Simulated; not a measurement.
# V_F (site 1) in YF3 (Pnma), charge −1, part 2 of 2

How does the lattice of YF3 (Pnma) respond to V_F (site 1) at charge −1, and which states lie at the filling edge? The model is a cell of 64 host atoms with 1 F taken out.

Plane-wave PAW DFT, LDA; relaxation and single points of a defect supercell at fixed charge in a uniform background.

So far: Set-up; Relaxing the atoms, LDA.

### Step 3. Single point on the relaxed structure

Level of this step: plane-wave PAW DFT, LDA; single point of a charged defect supercell on the structure relaxed with LDA.

This run also reports how far each state near the gap is spread.

The input, qm1.point/input.yaml:

```yaml
crystal:
  checkpoint: "../qm1.relax.run"
  host: checkpoint
total_charge: -1
basis:
  ecutwfc: 420
  xc_grid: 2
hamiltonian:
  xc: lda
kpoints:
  mp_grid: { grid: [1, 1, 1], shift: [0.25, 0.25, 0.25] }
scf:
  occupations: { method: fixed }
  max_iter: 80
output:
  forces: true
  eigenvalues: true
  charged_corrections:
    epsilon: [2.84, 2.78, 2.71]
    static_epsilon: [9.26, 9.05, 12.51]
    defect_position: [0.364083, 0.385917, 0.542989]
  eigenstates: { localisation: true }
  populations: true
  band_densities: [{ bands: [v1, v1] }, { bands: [c1, c1] }]
  write_density: true
  write_potential: true
  volumetric_format: npy
  elf: true
checkpoint:
  write: "../qm1.point.run"
  compress: false
  write_wavefunctions: false
  write_every: 100000
```

Run with:

```
> dft run input.yaml --threads 4 --pin off --max-ram 6594MiB --backend cpu --events-out ev --progress --plain --runs-dir out
```

Numbers of over 12 decimals in the logs are rounded to 6 here.

The log of the run:

```text
[...]
crystal.checkpoint: the structure is that of <dir>, a `relax` run, at its step 6: its result, under lda at a charge of -1 e; 63 atoms read, 0 with a starting moment; no density is read with it (checkpoint.read); crystal.structure_sha256 for this input is
[...]
Crystal: 63 atoms, lattice volume = 725.146 Å³
Basis set: ecut = 420 eV, 14155 PW (Γ), exchange–correlation on 128×128×120 points (8 copies of the dense FFT grid, shifted against one another)
Bands: 316, of which v1, the nominal top of the filled ones, is band 253 counted from 1 (252 counted from 0)
Symmetry: 1 space group operations
[...]
k-points: 1
[...]
SCF iter   1: F=—  HF=-97358.629793 eV  |F-HF|=—  |Δ(HF+E_count)|=         —  Δρ=3.12e-2  dr2=6.90e0  ethr=1.77e-3  ⟨swp⟩=5.0  Hψ=1090  notcnv=0  defer=60
[...]
SCF iter  10: F=-97356.463723 eV  HF=-97356.463723 eV  |F-HF|=2.94e-9  |Δ(HF+E_count)|=   2.74e-8  Δρ=1.08e-6  dr2=9.17e-9  ethr=1.98e-11  ⟨swp⟩=14.0  Hψ=2265  notcnv=0
SCF 1 converged in 10 iterations: F = -97356.463723 eV  dr2 = 9.17e-9
[...]
SCF converged after 10 iterations
Free energy (F): -97356.463723 eV
[...]
Internal energy: -97356.463723 eV  (E = F + TS)
E sigma→0 (E₀):  -97356.463723 eV
Fermi energy:    12.152839 eV
[...]
--- Forces (eV/Å), atoms counted from 1 ---
  atom   1  Y     -0.01538222     0.00206712    -0.00090692
  atom   2  Y      0.00211095    -0.00060787    -0.00279582
  [... 2 atoms left out ...]
  atom   5  Y      0.00259262     0.00006883    -0.00202334
  [... 5 atoms left out ...]
  atom  11  F     -0.00374891     0.00029739    -0.00184217
  [... 3 atoms left out ...]
  atom  15  F      0.00031721    -0.00316537     0.00307088
  [... 12 atoms left out ...]
  atom  28  F     -0.00364919     0.00000857    -0.00216688
  [... 2 atoms left out ...]
  atom  31  F      0.00048739     0.00307172     0.00225074
  [... 5 atoms left out ...]
  atom  37  Y     -0.00045453    -0.00072246    -0.00225311
  [... 9 atoms left out ...]
  atom  47  F      0.00592943    -0.00400792     0.00012617
  [... 9 atoms left out ...]
  atom  57  F     -0.00106784    -0.00466756    -0.00058351
  [... 4 atoms left out ...]
  atom  62  F      0.00514561     0.00370595     0.00059862
  [... 1 atom left out ...]
  max |Σ_I F_I| component: 3.24e-5 eV/Å
[...]
F Makov-Payne    = n/a  (the rows are of the electrons' constant alone; dft place-levels tells what screens the charge)
[...]
--- Band table (eV) ---
[...]
--- Löwdin populations: 63 sites ---
  site symbol       q [e]
     0      Y      9.9635
     1      Y      9.7151
  [... 2 atoms left out ...]
     4      Y     10.0081
  [... 5 atoms left out ...]
    10      F      7.3953
  [... 3 atoms left out ...]
    14      F      7.3924
  [... 12 atoms left out ...]
    27      F      7.3951
  [... 2 atoms left out ...]
    30      F      7.3918
  [... 5 atoms left out ...]
    36      Y      9.9409
  [... 9 atoms left out ...]
    46      F      7.3958
  [... 9 atoms left out ...]
    56      F      7.3948
  [... 4 atoms left out ...]
    61      F      7.3956
  [... 1 atom left out ...]
  spilling = 0.002883 (of n_electrons = 506.000000)
--- Band densities, each state counted as filled ---
  window                                       electrons  max residual (eV)  cut levels
  bands: [v1, v1]                               2.000000             3.1e-9           0
  bands: [c1, c1]                               2.000000             1.2e-4           0
```

Elapsed: 21 s, on 4 threads of Arm Neoverse V2, shared host; peak memory 1.4 GiB.

States next to the filling edge at the first k-point, on the run's own zero (eigenstates.tsv). The participation number counts the atoms that a state is spread over, of 63; bands count from 0.

```
spin  band  energy (eV)  occupation  participation  largest share on  share
both   247        5.559        2.00           27.3               F18   0.07
both   248        5.570        2.00           28.5               F20   0.08
both   249        5.588        2.00           22.7               F23   0.11
both   250        5.613        2.00           15.7               F24   0.18
both   251        5.683        2.00            4.7               F19   0.44
both   252       12.153        2.00            7.7               Y37   0.21
both   253       13.725        0.00            9.8               Y37   0.22
both   254       13.872        0.00           26.7                Y7   0.08
both   255       13.909        0.00           26.9               Y40   0.09
both   256       13.940        0.00           21.5               Y38   0.12
both   257       13.951        0.00           33.8               Y36   0.07
```

Under LDA at one point at (¼, ¼, ¼), the highest filled state is spread over 8 of 63 atoms, and the lowest empty one, 1.57 eV above it, is spread over 10 of 63 atoms.

Löwdin populations of the atoms near the centre, and their excess over far atoms of the same element, which can also hold differences between inequivalent host sites (the log counts sites from 0):

```
atom  distance from the centre (Å)  electrons  excess
 Y37                          2.14      9.941   0.236
  Y1                          2.20      9.964   0.259
  Y5                          2.31     10.008   0.303
 F15                          2.57      7.392  -0.022
 F31                          2.58      7.392  -0.023
 F28                          2.74      7.395  -0.019
 F11                          2.75      7.395  -0.019
 F57                          2.78      7.395  -0.020
```

Smooth density of the highest filled band in the ab plane at fractional z = 0.541, through the centre, with atoms of Y and F within 0.45 Å of it.

Ten steps, logarithmic in the rise over the least value, from '_' (0.00 Å⁻³) to '@' (0.14 Å⁻³), each cell a mean:
```
____________________________________________________
____________________________________________________
____________________________________________________
____________________________________________________
______________......________________________________
______________..::--..______________________________
________________::==::______________________________
__..::::____......--==..____________________________
__..::::..====::__....__....________________________
____....==**++::::--------::..______________________
____..==****==++******++==--::______________________
____::++**--##%%%%%%####**==--..____________________
..__..::::++%%@@@@@@%%%%##++==..______..________....
--::..__--**%%@@@@@@@@%%##**==::______..________..::
====--..==**%%@@@@@@@@@@%%##++::______..________..::
__----..--**##%%@@@@@@@@%%##++..____________________
______..--++**##%%%%@@%%##**==..__..________________
______..--==++**########**++--..____________________
______....--====++++**++++==::..____________________
__________..::::------::::....______________..______
____________________________________________________
______________________..____________________________
____________________________________________________
______________......________________________________
```
Columns run along a (9.2 Å), rows up along b (9.2 Å). Atoms in or near the plane, at fractional coordinates: Y at (0.31, 0.94), Y at (0.81, 0.44), F at (0.36, 0.70), F at (0.86, 0.20), F at (0.86, 0.89), F at (0.05, 0.39), F at (0.55, 0.88).

Smooth density of the lowest empty band in the ab plane at fractional z = 0.541, through the centre, with atoms of Y and F within 0.45 Å of it.

Ten steps, logarithmic in the rise over the least value, from '0' (0.00 Å⁻³) to '9' (0.16 Å⁻³), each cell a mean:
```
00000133210000000000000000
00000001222000000000000000
00000000232100110000001100
00000000222100000000000000
00000000111000000000000000
00000000121000000000000000
01233210022000000000000000
13455421143000000000000000
14677620011000100000000000
24687554321000000000000000
13565897532110000001000000
02325998642100000012100000
01115787542000000012210000
01203565421011100011111111
23302343211233210000001111
01201221013454310000000111
00000110024555420000000000
00000000024555420000000000
00000000023454320000002100
00000000012233210000002200
00000000000001000000000000
00000000000000000100000000
00000122100000001100000000
00000234310000000000000000
```
Columns run along a (9.2 Å), rows up along b (9.2 Å). Atoms in or near the plane, at fractional coordinates: Y at (0.31, 0.94), Y at (0.81, 0.44), F at (0.36, 0.70), F at (0.86, 0.20), F at (0.86, 0.89), F at (0.05, 0.39), F at (0.55, 0.88).

Valence density in the ab plane at fractional z = 0.541, through the centre, with atoms of Y and F within 0.45 Å of it. It is the smooth field of the valence electrons, not physical close to the nuclei.

Ten steps, logarithmic in the rise over the least value, from '_' (0 e/Å³) to '@' (11 e/Å³), each cell a mean:
```
______....--**######++::::--==--::----::::--==--::__
______....--**######++--==**%%##==::....--**%%##==..
____......::++**##**==::==%%@@%%++::__..==%%@@@@**::
__..::--::::::======::..--**%%##==..__..--**%%##++::
__..::----::..::------..::--====::______..--====::..
____::::::....--++##**--..........__________....____
____..........==##@@%%++::..........________________
..____......::==##@@%%++::....::--::..________..::::
::....::--==----==**++--....::--====::..__....::----
::..::==++**++--::::::..____..--====--........::----
....::==******==....__________::----::::----::::::::
....::--++**++--....__________......::==****++--....
====------==--::....______________..--**######++::::
##%%##==::............__________....--**######++--==
%%@@%%++::____..........______......::++**##**==--++
##%%##==..______........______..::::::::======::::--
--====::____________..______..::----::..::----::..::
........______________________..::::::..::++**++--..
..........____________________..........--##@@%%++::
....::--::..________........____......::--##@@%%**::
..::--====::..____..::----::....::====----==****==..
__..--====::........::----::..::==++++==--::::::..__
__..::----::::----::::::::....::==****++--..________
____......::==****++--........::--++++==::......____
```
Columns run along a (9.2 Å), rows up along b (9.2 Å). Atoms in or near the plane, at fractional coordinates: Y at (0.31, 0.94), Y at (0.81, 0.44), F at (0.36, 0.70), F at (0.86, 0.20), F at (0.86, 0.89), F at (0.05, 0.39), F at (0.55, 0.88).

From the caveats of place-levels on the LDA run of this state at one point at (¼, ¼, ¼), each cut to its opening words:

- charge −1: how wide its charge is, is not read beside other atoms or cores, and a band state would take no correction
- charge −1: its displacements don't fall off away from the defect: farther atoms stand 0.021 Å off the host's places

### Step 4. Summary of results

- charge: −1
- total moment: none, the run has no spin polarisation
- energy gained in the first finished relaxation of this state as set up: 2.33 eV, from the randomly displaced start
- largest displacement from the ideal sites: 0.13 Å
- atoms nearest to the centre: Y 2.14, Y 2.20, Y 2.31, F 2.57, F 2.58, F 2.74, F 2.75, F 2.78, F 2.79, F 2.79, F 2.79 Å
- correction by place-levels, image charge and alignment (LDA): 0.29 eV
- highest filled state at the first k-point: spread over 8 of 63 atoms
- lowest empty state at the first k-point: 1.57 eV above it, spread over 10 of 63 atoms

At charge −1 the cell relaxes by 2.33 eV from its start (a figure that depends in part on that start) in its first finished relaxation; after the last one (LDA) atoms stand up to 0.13 Å from the ideal sites; at the first k-point the highest filled state is spread over 8 of 63 atoms and the lowest empty one lies 1.57 eV above it. place-levels (LDA) holds charge −1 at 0 μB, and puts (0/−1) at 6.73 eV above the valence top, with a gap of 8.08 eV. The energy fell by 2.325 eV from the randomly displaced start; against the sites as typed, Y37 ends farthest off, by 0.13 Å, once the mean shift is taken out. Limits: one k-point off the zone centre stands for the whole zone; the images are only 8.5 Å apart; LDA makes the gap too small and tends to spread out bound carriers.

[Logs are printed without paths, hosts, clocks, repeated set-up lines and the standing remarks that a program may print on its own settings, such as how far it seeks lower states.]

[Hosts, paths, dates, database ids (printed as entryN), source tags and the programs' standing remarks are cut or masked in the printed files.]

[A defect's name tells the site on which it was built; relaxed atoms can leave that site.]

[For some hosts the program warned that the k-mesh of the response run may be too coarse for force constants and the static dielectric constant; such warnings are not shown here.]
